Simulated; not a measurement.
Computed results, one entry a study.

## CeO2 (Fm-3m): phonons and vibrational spectra

It takes space group Fm-3m (No. 225, cubic). The conventional cell has a = 5.472 Å, b = 5.472 Å, c = 5.472 Å, α = 90.00°, β = 90.00°, γ = 90.00°. Ce has 8 O at 2.37 Å nearest. Nearest to O lie 4 Ce at 2.37 Å. Farther neighbours and most contacts between anions are not listed.

```xyz
3
Lattice="0.0000 2.7359 2.7359 2.7359 0.0000 2.7359 2.7359 2.7359 0.0000" Properties=species:S:1:pos:R:3 pbc="T T T"
Ce    0.0000    0.0000    0.0000
O     1.3680    1.3680    1.3680
O     4.1039    4.1039    4.1039
```

```
method                                                  : DFT PBE+U, scalar-relativistic, plane waves, PAW
program                                                 : unnamed code
settings of one run                                     : cutoff 420 eV, 8×8×8 k-mesh, 4×4×4 q-mesh, fixed occupations, U eff Ce: 5.0 eV, Hubbard terms Ce f U_eff 5 eV
cost                                                    : 5 runs, 4.4 min in all on 4 threads of Arm Neoverse V1, shared host (the runs of this entry)
notes                                                   : The program’s warnings: phonon interpolation lacks quadrupole term. The program warns that the interpolation holds no quadrupole term, so branches close to Γ can be off in this crystal. Spin-orbit coupling is left out, which can matter for the heavy elements here. With the macroscopic field of the longitudinal modes the top of the zone-centre spectrum lies at 532 cm⁻¹, against 431 cm⁻¹ without it. These are harmonic frequencies at zero temperature: anharmonic shifts, linewidths and thermal expansion are left out.
space group after relaxation (within 0.01 Å)            : Fm-3m
volume per atom                                         : 13.7 Å³
gap on the k-mesh                                       : 2.27 eV
highest optical mode at the zone centre (no LO-TO term) : 431 cm⁻¹
top of the zone-centre spectrum with the field          : 532 cm⁻¹
lowest optical zone-centre mode                         : 259 cm⁻¹
mean high-frequency dielectric constant                 : 6.51
mean static dielectric constant                         : 27.5
largest Born charge (third of the trace)                : 5.52 e
lowest mode on the q mesh (acoustic modes at Γ apart)   : 78.6 cm⁻¹
highest frequency on the path or at a solved wavevector : 570 cm⁻¹
zero-point energy per atom                              : 54.2 meV
heat capacity at 300 K                                  : 20.8 J/(mol atoms K)
vibrational entropy at 300 K                            : 22.4 J/(mol atoms K)
Debye temperature (second moment)                       : 602 K
imaginary modes on the 4×4×4 q mesh                     : none
```

The structure is a minimum as far as tested: no mode is imaginary at the 8 irreducible wavevectors of the 4×4×4 mesh, and the softest away from the acoustic zeros lies at 79 cm⁻¹. Without the field, the optical modes at Γ span 259 to 431 cm⁻¹.

[Logs are printed without paths, hosts, clocks, repeated set-up lines and the standing remarks that a program may print on its own settings, such as how far it seeks lower states.]

[Hosts, paths, dates, database ids (printed as entryN), source tags and the programs' standing remarks are cut or masked in the printed files.]
